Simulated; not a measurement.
# P (Cmce, 4 atoms in the cell) under biaxial strain in the (001) plane, that of a and b, part 2 of 3

Aim: how do the optical modes of P (Cmce, 4 atoms in the cell) shift and split under this strain?

DFT PBE+D3(BJ), scalar-relativistic, plane waves, PAW; PAW set soft_1.

So far. Step 3 (Relaxation): Little changed from the start: no atom moved by 0.005 Å and no cell edge by 0.1 %.

### 4. Tight relaxation

Phonons need small forces and stress, so the relaxation is finished with tight tolerances on 16×16×12 k points.

The input, input.yaml:

```yaml
crystal:
  lattice:
    - [1.6617393761, -5.0964912536, 0.0]
    - [1.6617393761, 5.0964912536, 0.0]
    - [0.0, 0.0, 4.1631923497]
  atoms:
    - { symbol: P, position: [0.8935851554, 0.1064148446, 0.071814184] }
    - { symbol: P, position: [0.6064148446, 0.3935851554, 0.571814184] }
    - { symbol: P, position: [0.1064148446, 0.8935851554, 0.928185816] }
    - { symbol: P, position: [0.3935851554, 0.6064148446, 0.428185816] }
kpoints:
  mp_grid: { grid: [16, 16, 12] }
hamiltonian:
  xc: pbe
  dispersion: d3bj
  pseudopotentials: { kind: paw, paw: { folder: soft_1 } }
scf:
  occupations: { method: methfessel_paxton, width: 0.2 }
output:
  forces: true
  stress: true
  eigenvalues: true
relax:
  adjacent_minimum: "off"
  f_tol: 0.001
  max_steps: 60
  cell: { stress_tol: 0.01 }
```

Launch:

```console
> dft run input.yaml --threads 8 --pin off --max-ram 16384MiB --backend cpu --events-out ev --progress --plain --runs-dir out
```

Numbers of over 12 decimals in the logs are rounded to 6 here.

Log:

```text
[...]
Crystal: 4 atoms, lattice volume = 70.516 Å³
Basis set: ecut = 420 eV, 1381 PW (Γ), exchange–correlation on 72×72×60 points (8 copies of the dense FFT grid, shifted against one another)
Bands: 14, of which v1, the nominal top of the filled ones, is band 10 counted from 1 (9 counted from 0)
Symmetry: 8 space group operations
[...]
k-points: 511 of 3072
[...]
--- Relaxed structure (5 steps of the walk, 5 accepted, 1 SCFs on fresh bases) ---
[...]
cell:  # Å, volume = 70.5767 Å³
    - [1.661179, -5.098290, 0.0]
    - [1.661179, 5.098290, 0.0]
    - [0.0, 0.0, 4.166682]
  atoms:
    - { symbol: P, position: [0.893636, 0.106364, 0.071951] }
    - { symbol: P, position: [0.606364, 0.393636, 0.571951] }
    - { symbol: P, position: [0.106364, 0.893636, 0.928049] }
    - { symbol: P, position: [0.393636, 0.606364, 0.428049] }
[key lines of the parts left out:]
SCF converged after 7 iterations
Free energy (F): -3024.157271 eV
Fermi energy:    8.541010 eV
P = ⅓ Tr σ = 0.0009 GPa (0.009 kbar)
```

The job ended after 24 s (8 threads of Arm Neoverse V1, shared host; peak memory 0.78 GiB; 3 min of CPU time).

Little changed from the start: no atom moved by 0.005 Å and no cell edge by 0.1 %.

This step gave:

```yaml
pressure: 8.97e-4 GPa
volume_per_atom: 17.64 Å³
```

The largest force component left is 0.098 meV/Å and the pressure is 0.001 GPa, within the tolerances set. The cell now holds 17.64 Å³/atom.

### 5. Zone-centre response at rest

The force constants come from the linear response of the density to a displacement.

The modes at rest are the reference of the series.

input.yaml, the sections that differ from step 4:

```yaml
crystal:
  lattice:
    - [1.6611789408, -5.0982899014, 0.0]
    - [1.6611789408, 5.0982899014, 0.0]
    - [0.0, 0.0, 4.1666815541]
  atoms:
    - { symbol: P, position: [0.8936359544, 0.1063640456, 0.0719509601] }
    - { symbol: P, position: [0.6063640456, 0.3936359544, 0.5719509601] }
    - { symbol: P, position: [0.1063640456, 0.8936359544, 0.9280490399] }
    - { symbol: P, position: [0.3936359544, 0.6063640456, 0.4280490399] }
output:
  eigenvalues: true
phonons:
  method: dfpt
# kpoints, hamiltonian, scf: as in step 4
# relax: removed
```

Log:

```text
zone centre: on kpoints.mp_grid the ground state, and the responses unless they are solved on pairs of k-points, stand on 826 of the mesh's 3072 k-points, reduced under 2 symmetry operations, with k and −k counted as one. Each operation leaves every solved displacement unchanged or reverses it
[...]
Crystal: 4 atoms, lattice volume = 70.577 Å³
Basis set: ecut = 420 eV, 1373 PW (Γ), exchange–correlation on 72×72×60 points (8 copies of the dense FFT grid, shifted against one another)
Bands: 14, of which v1, the nominal top of the filled ones, is band 10 counted from 1 (9 counted from 0)
Symmetry: 8 space group operations
k-points: 826 of 3072 (irreducible under 2 space group operations, time reversal used)
[...]
SCF iter   1: F=—  HF=-3024.298066 eV  |F-HF|=—  |Δ(HF+E_count)|=         —  Δρ=3.95e-2  dr2=7.03e-1  ethr=3.10e-3  ⟨swp⟩=7.5  Hψ=193586  notcnv=0
automatic band count: the SCF goes on with 18 bands, as 14 were too few: they end inside the smearing window of the response
[...]
SCF iter   2: F=—  HF=-3024.208701 eV  |F-HF|=—  |Δ(HF+E_count)|=   8.94e-2  S|Δr|=    0.00e0  Δρ=2.39e-2  dr2=2.74e-1  ethr=3.10e-3  ⟨swp⟩=1.0  Hψ=21501  notcnv=0  defer=1
[...]
SCF iter  10: F=-3024.157271 eV  HF=-3024.157271 eV  |F-HF|=2.27e-12  |Δ(HF+E_count)|=  4.55e-13  S|Δr|=    0.00e0  Δρ=2.95e-8  dr2=4.71e-13  ethr=1.00e-12  ⟨swp⟩=13.9  Hψ=98067  notcnv=0
SCF 1 converged in 10 iterations: F = -3024.157271 eV  dr2 = 4.71e-13
[...]
DFPT response loops at Γ: preconditioner auto → Kerker (q_TF=auto, 2.211 Å⁻¹) (partly filled bands, converged f_vac=0.000); β = 1.00, the filter's whole step (`scf.mixing.beta` (0.50) is not read by the response loops under this deck's `scf.mixing.preconditioner`; to damp them name `kerker` or `kerker_dos`, under which they read `scf.mixing.beta`, and type it under 1.00, their step now; both keys bind the ground state too); Broyden in place of MSR1
SCF converged after 10 iterations
[...]
Free energy (F): -3024.157271 eV
[...]
Internal energy: -3024.158469 eV  (E = F + TS)
E sigma→0 (E₀):  -3024.157571 eV
Entropy (-TS):   0.001198 eV (0.299 meV/atom)
Fermi energy:    8.541011 eV
[...]
--- Band table (eV; the first three rows and the last of 826) ---
  k-point 0: bands = [... 6 lower, 4.4242, 5.6439, 5.8409, 7.1484, 9.5391, 9.7402, 10.3927, 11.9498, ... 4 higher]
  k-point 1: bands = [... 6 lower, 4.4594, 5.8440, 6.1374, 6.8610, 9.5608, 10.0809, 10.3632, 11.7666, ... 4 higher]
  k-point 2: bands = [... 6 lower, 4.5626, 5.8459, 6.2514, 6.9641, 9.7304, 10.2385, 10.7423, 11.3587, ... 4 higher]
  k-point 825: bands = [... 6 lower, 6.0990, 6.0990, 7.2652, 7.2652, 9.8322, 9.8322, 11.2401, 11.2401, ... 4 higher]
--- Phonons (Γ-DFPT): 3 representative perturbations + reference, on 826 of 3072 k-points (Σ response iterations 9) ---
  k mesh reduced under 2 symmetry operations, with k and −k counted as one. Each operation leaves every solved displacement unchanged or reverses it
  ASR residual: 8.568e-6 → 0.000e0 eV/Å²; symmetrization residual: 8.769e-7 eV/Å²
  pairwise dispersion correction: d3bj (s6 = 1.0, s8 = 0.7875, a1 = 0.4289, a2_bohr = 4.4407), with the weights of each atom's references fixed at the reference crystal's, and the forces and stress that the weights' published response gives there kept as a pressure on the atom's counted neighbours (hamiltonian.dispersion)
  ASR residual per site (eV/Å²): 8.57e-6 8.57e-6 8.57e-6 8.57e-6
  Γ frequencies (cm⁻¹): 0.00 0.00 0.00 89.12 180.97 217.13 364.98 402.37 415.67 421.48 447.72 462.01
  non-analytic LO–TO correction: not included (Born effective charges unavailable; polar crystals: no LO–TO splitting at Γ)
```

Run time: 46 s. Hardware: 8 threads; peak memory 2.7 GiB.

Reading the cycles: dr2 is the Hartree energy of the density residual (eV), the measure of convergence; HF is the Harris–Foulkes estimate of the energy, which meets the free energy F at convergence.

Numbers from this step:

```
sum-rule residual before enforcement                    : 8.57e-6 eV/Å²
point group                                             : mmm
highest optical mode at the zone centre (no LO-TO term) : 462.0 cm⁻¹
lowest optical zone-centre mode                         : 89.12 cm⁻¹
```

Patterns of degenerate modes are one choice out of their space. Modes at Γ:

| mode | frequency (cm⁻¹) | symmetry |
| --- | --- | --- |
| 1 | 0.0 | acoustic |
| 2 | 0.0 | acoustic |
| 3 | 0.0 | acoustic |
| 4 | 89.1 | B1u |
| 5 | 181.0 | B1g |
| 6 | 217.1 | B3g |
| 7 | 365.0 | Ag |
| 8 | 402.4 | B3g |
| 9 | 415.7 | Au |
| 10 | 421.5 | B2g |
| 11 | 447.7 | Ag |
| 12 | 462.0 | B2u |

Displacements in mode 4 (89.1 cm⁻¹), the largest set to 1:
```
P1   0.00  1.00  0.00
P2   0.00 -1.00  0.00
P3   0.00  1.00  0.00
P4   0.00 -1.00  0.00
```

Displacements in mode 9 (415.7 cm⁻¹), the largest set to 1:
```
P1  -1.00  0.00  0.00
P2   1.00  0.00  0.00
P3  -1.00  0.00  0.00
P4   1.00  0.00  0.00
```

Before it was imposed, the acoustic sum rule was missed by 8.6e-6 eV/Å². Small misses are needed for a sound result but don't prove that mesh and cutoff are converged. The lowest optical mode is real, 89.1 cm⁻¹.

### 6. A member of the series: biaxial strain of +4 % in the (001) plane, that of a and b

The cell takes a biaxial strain of +4 % in the (001) plane, that of a and b. The strained lengths are held, while the rest of the cell and the atoms relax.

input.yaml, the sections that differ from step 5:

```yaml
crystal:
  lattice:
    - [1.7276260985, -5.3022214974, 0.0]
    - [1.7276260985, 5.3022214974, 0.0]
    - [0.0, 0.0, 4.034916324]
  atoms:
    - { symbol: P, position: [0.8960824977, 0.1039175023, 0.0682365158] }
    - { symbol: P, position: [0.6039175023, 0.3960824977, 0.5682365158] }
    - { symbol: P, position: [0.1039175023, 0.8960824977, 0.9317634842] }
    - { symbol: P, position: [0.3960824977, 0.6039175023, 0.4317634842] }
  conventional_axes: [[1, 1, 0], [-1, 1, 0], [0, 0, 1]]
output:
  forces: true
  stress: true
  eigenvalues: true
relax:
  adjacent_minimum: "off"
  f_tol: 0.001
  max_steps: 60
  cell: { stress_tol: 0.01, fix: [a, b, gamma] }
# kpoints, hamiltonian, scf: as in step 5
# phonons: removed
```

Log:

```text
[...]
Crystal: 4 atoms, lattice volume = 73.922 Å³
Basis set: ecut = 420 eV, 1449 PW (Γ), exchange–correlation on 80×80×54 points (8 copies of the dense FFT grid, shifted against one another)
Bands: 14, of which v1, the nominal top of the filled ones, is band 10 counted from 1 (9 counted from 0)
Symmetry: 8 space group operations
[...]
k-points: 511 of 3072
[...]
--- Relaxed structure (4 steps of the walk, 4 accepted, 1 SCFs on fresh bases) ---
[...]
cell:  # Å, volume = 73.0923 Å³
    - [1.7276260985, -5.3022214974, 0]
    - [1.7276260985, 5.3022214974, 0]
    - [0, 0, 3.989642]
  atoms:
    - { symbol: P, position: [0.896882, 0.103118, 0.066755] }
    - { symbol: P, position: [0.603118, 0.396882, 0.566755] }
    - { symbol: P, position: [0.103118, 0.896882, 0.933245] }
    - { symbol: P, position: [0.396882, 0.603118, 0.433245] }
[key lines of the parts left out:]
SCF converged after 5 iterations
Free energy (F): -3024.086077 eV
Fermi energy:    8.030114 eV
P = ⅓ Tr σ = -2.5273 GPa (-25.273 kbar)
```

Run time: 23 s. Hardware: 8 threads; peak memory 0.8 GiB; 2.9 min of CPU time.

Relaxation path:

| step | energy less that of the first step (eV) | largest force component (eV/Å) | pressure (GPa) | volume (Å³) |
| --- | --- | --- | --- | --- |
| 1 | 0.0000 | 0.1707 | -3.54 | 73.92 |
| 2 | -0.0043 | 0.0703 | -2.90 | 73.44 |
| 3 | -0.0051 | 0.0051 | -2.51 | 73.10 |
| 4 | -0.0051 | 0.0009 | -2.53 | 73.09 |
| 5* | -0.0051 | 0.0009 | -2.53 | 73.09 |

Relaxation steps marked * repeat the geometry before them on a plane-wave basis chosen anew for their cell, so energy and pressure can jump there.

The run keeps the 8 symmetry operations that it works with, so distortions that break them were not tested.

| conventional cell, symmetrised | before | after | change |
| --- | --- | --- | --- |
| a (Å) | 3.455 | 3.455 | -0.0 % |
| b (Å) | 10.604 | 10.604 | -0.0 % |
| c (Å) | 4.035 | 3.990 | -1.1 % |
| volume (Å³/atom) | 18.48 | 18.27 | -1.1 % |

The atoms that moved most (Å, as changes of fractional coordinates times the final cell):

| atom | dx | dy | dz | length |
| --- | --- | --- | --- | --- |
| P1 | 0.000 | -0.008 | -0.006 | 0.010 |
| P3 | 0.000 | 0.008 | 0.006 | 0.010 |
| P4 | 0.000 | -0.008 | 0.006 | 0.010 |
| P2 | 0.000 | 0.008 | -0.006 | 0.010 |

Numbers from this step:

```yaml
pressure: -2.527 GPa
volume_per_atom: 18.27 Å³
```

The largest force component left is 0.86 meV/Å.

### 7. Zone-centre modes of the member: biaxial strain of +4 % in the (001) plane, that of a and b

The zone-centre modes follow for biaxial strain of +4 % in the (001) plane, that of a and b.

input.yaml, the sections that differ from step 6:

```yaml
crystal:
  lattice:
    - [1.7276260985, -5.3022214974, 0.0]
    - [1.7276260985, 5.3022214974, 0.0]
    - [0.0, 0.0, 3.9896424854]
  atoms:
    - { symbol: P, position: [0.8968815358, 0.1031184642, 0.0667548617] }
    - { symbol: P, position: [0.6031184642, 0.3968815358, 0.5667548617] }
    - { symbol: P, position: [0.1031184642, 0.8968815358, 0.9332451383] }
    - { symbol: P, position: [0.3968815358, 0.6031184642, 0.4332451383] }
output:
  eigenvalues: true
phonons:
  method: dfpt
# kpoints, hamiltonian, scf: as in step 6
# relax: removed
```

Log:

```text
[...]
Crystal: 4 atoms, lattice volume = 73.092 Å³
Basis set: ecut = 420 eV, 1429 PW (Γ), exchange–correlation on 80×80×60 points (8 copies of the dense FFT grid, shifted against one another)
Bands: 14, of which v1, the nominal top of the filled ones, is band 10 counted from 1 (9 counted from 0)
Symmetry: 8 space group operations
k-points: 826 of 3072 (irreducible under 2 space group operations, time reversal used)
[...]
SCF iter   1: F=—  HF=-3024.206528 eV  |F-HF|=—  |Δ(HF+E_count)|=         —  Δρ=3.78e-2  dr2=6.54e-1  ethr=3.10e-3  ⟨swp⟩=7.2  Hψ=88110  notcnv=0
[...]
SCF iter  10: F=-3024.086077 eV  HF=-3024.086077 eV  |F-HF|=0.00e0  |Δ(HF+E_count)|=  5.59e-11  S|Δr|=    0.00e0  Δρ=8.37e-8  dr2=7.63e-12  ethr=1.00e-12  ⟨swp⟩=7.3  Hψ=86625  notcnv=0
SCF 1 converged in 10 iterations: F = -3024.086077 eV  dr2 = 7.63e-12
[...]
SCF converged after 10 iterations
[...]
Free energy (F): -3024.086077 eV
[...]
Internal energy: -3024.086857 eV  (E = F + TS)
E sigma→0 (E₀):  -3024.086272 eV
Entropy (-TS):   0.000780 eV (0.195 meV/atom)
Fermi energy:    8.030114 eV
Step filling:    the computed levels leave a gap of 0.0000 eV = 0.0 smearing widths at the electron count; against every level under it full and every level over it empty, smearing changes F+E_penalty+E_count by -0.140 meV and its σ→0 estimate by -0.335 meV
[...]
--- Band table (eV; the first three rows and the last of 826) ---
  k-point 0: bands = [... 6 lower, 3.8986, 5.0842, 5.4773, 7.2013, 8.9080, 9.5697, 9.7346, 11.4930]
  k-point 1: bands = [... 6 lower, 3.4962, 5.0950, 5.9225, 6.9501, 8.8945, 9.6958, 9.9093, 11.2252]
  k-point 2: bands = [... 6 lower, 3.8917, 5.1178, 6.3688, 6.6870, 9.0845, 9.5212, 10.5228, 10.6590]
  k-point 825: bands = [... 6 lower, 5.4096, 5.4096, 6.7905, 6.7905, 9.1784, 9.1784, 10.1930, 10.1930]
[...]
ASR residual: 1.398e-5 → 0.000e0 eV/Å²; symmetrization residual: 1.770e-6 eV/Å²
[...]
ASR residual per site (eV/Å²): 1.40e-5 1.40e-5 1.40e-5 1.40e-5
[...]
```

Run time: 48 s. Hardware: 8 threads; peak memory 2.6 GiB; 5.8 min of CPU time.

This step gave:

* sum-rule residual before enforcement: 1.40e-5 eV/Å²
* highest optical mode at the zone centre (no LO-TO term): 434.7 cm⁻¹
* lowest optical zone-centre mode: -26.07 cm⁻¹

Patterns of degenerate modes are one choice out of their space. Modes at Γ (negative means imaginary):

| mode | frequency (cm⁻¹) | symmetry |
| --- | --- | --- |
| 1 | -26.1 | B1u |
| 2 | 0.0 | acoustic |
| 3 | 0.0 | acoustic |
| 4 | 0.0 | acoustic |
| 5 | 182.8 | B1g |
| 6 | 206.3 | B3g |
| 7 | 360.2 | Ag |
| 8 | 376.2 | B2g |
| 9 | 381.1 | Au |
| 10 | 390.8 | B3g |
| 11 | 418.9 | Ag |
| 12 | 434.7 | B2u |

Displacements in mode 1 (-26.1 cm⁻¹), the largest set to 1:
```
P1   0.00 -1.00  0.00
P2   0.00  1.00  0.00
P3   0.00 -1.00  0.00
P4   0.00  1.00  0.00
```

Displacements in mode 5 (182.8 cm⁻¹), the largest set to 1:
```
P1   1.00  0.00  0.00
P2  -1.00  0.00  0.00
P3  -1.00  0.00  0.00
P4   1.00  0.00  0.00
```

The lowest optical mode is imaginary, 26.1i cm⁻¹, so the energy falls along it, and the highest lies at 434.7 cm⁻¹.

For the highest optical mode at the zone centre (no LO-TO term), step 5 gave 462 cm⁻¹; this run, with strain 4 %, gives 435 cm⁻¹ (-6 %).

### 8. A member of the series: biaxial strain of -4 % in the (001) plane, that of a and b

The cell takes a biaxial strain of -4 % in the (001) plane, that of a and b. The strained lengths are held, while the rest of the cell and the atoms relax.

input.yaml, the sections that differ from step 7:

```yaml
crystal:
  lattice:
    - [1.5947317832, -4.8943583054, 0.0]
    - [1.5947317832, 4.8943583054, 0.0]
    - [0.0, 0.0, 4.2879860292]
  atoms:
    - { symbol: P, position: [0.8911506924, 0.1088493076, 0.0746031284] }
    - { symbol: P, position: [0.6088493076, 0.3911506924, 0.5746031284] }
    - { symbol: P, position: [0.1088493076, 0.8911506924, 0.9253968716] }
    - { symbol: P, position: [0.3911506924, 0.6088493076, 0.4253968716] }
  conventional_axes: [[1, 1, 0], [-1, 1, 0], [0, 0, 1]]
output:
  forces: true
  stress: true
  eigenvalues: true
relax:
  adjacent_minimum: "off"
  f_tol: 0.001
  max_steps: 60
  cell: { stress_tol: 0.01, fix: [a, b, gamma] }
# kpoints, hamiltonian, scf: as in step 7
# phonons: removed
```

Log:

```text
[...]
Crystal: 4 atoms, lattice volume = 66.937 Å³
Basis set: ecut = 420 eV, 1323 PW (Γ), exchange–correlation on 72×72×60 points (8 copies of the dense FFT grid, shifted against one another)
Bands: 14, of which v1, the nominal top of the filled ones, is band 10 counted from 1 (9 counted from 0)
Symmetry: 8 space group operations
[...]
k-points: 511 of 3072
[...]
cell:  # Å, volume = 67.5623 Å³
    - [1.5947317832, -4.8943583054, -2.5375437869712736e-18]
    - [1.5947317832, 4.8943583054, 2.5375437869712736e-18]
    - [0.0, 2.2231621855332917e-18, 4.328035]
  atoms:
    - { symbol: P, position: [0.890326, 0.109674, 0.075330] }
    - { symbol: P, position: [0.609674, 0.390326, 0.575330] }
    - { symbol: P, position: [0.109674, 0.890326, 0.924670] }
    - { symbol: P, position: [0.390326, 0.609674, 0.424670] }
[key lines of the parts left out:]
SCF converged after 5 iterations
Free energy (F): -3024.065570 eV
Fermi energy:    9.079545 eV
P = ⅓ Tr σ = 3.6480 GPa (36.480 kbar)
```

Wall time 19 s (8 threads); peak memory 0.76 GiB.

Relaxation path:

| step | energy less that of the first step (eV) | largest force component (eV/Å) | pressure (GPa) | volume (Å³) |
| --- | --- | --- | --- | --- |
| 1 | 0.0000 | 0.1732 | 4.87 | 66.94 |
| 2 | -0.0042 | 0.0703 | 4.05 | 67.39 |
| 3 | -0.0049 | 0.0045 | 3.66 | 67.57 |
| 4 | -0.0049 | 0.0002 | 3.65 | 67.56 |
| 5* | -0.0049 | 0.0002 | 3.65 | 67.56 |

Relaxation steps marked * repeat the geometry before them on a plane-wave basis chosen anew for their cell, so energy and pressure can jump there.

Forces are held to the 8 operations that the run works with; a distortion that breaks them can't arise in this run.

| conventional cell, symmetrised | before | after | change |
| --- | --- | --- | --- |
| a (Å) | 3.189 | 3.189 | +0.0 % |
| b (Å) | 9.789 | 9.789 | +0.0 % |
| c (Å) | 4.288 | 4.328 | +0.9 % |
| volume (Å³/atom) | 16.73 | 16.89 | +0.9 % |

Final coordinates:

```xyz
4
Lattice="1.5947 -4.8944 0.0000 1.5947 4.8944 0.0000 0.0000 0.0000 4.3280" Properties=species:S:1:pos:R:3 pbc="T T T"
P     1.5947   -3.8208    0.3260
P     1.5947   -1.0736    2.4900
P     1.5947    3.8208    4.0020
P     1.5947    1.0736    1.8380
```

Numbers from this step:

* pressure: 3.648 GPa
* volume per atom: 16.89 Å³

The largest force component left is 0.19 meV/Å.

(Continued in part 3 of 3.)

[Logs are printed without paths, hosts, clocks, repeated set-up lines and the standing remarks that a program may print on its own settings, such as how far it seeks lower states.]

[Hosts, paths, dates, database ids (printed as entryN), source tags and the programs' standing remarks are cut or masked in the printed files.]
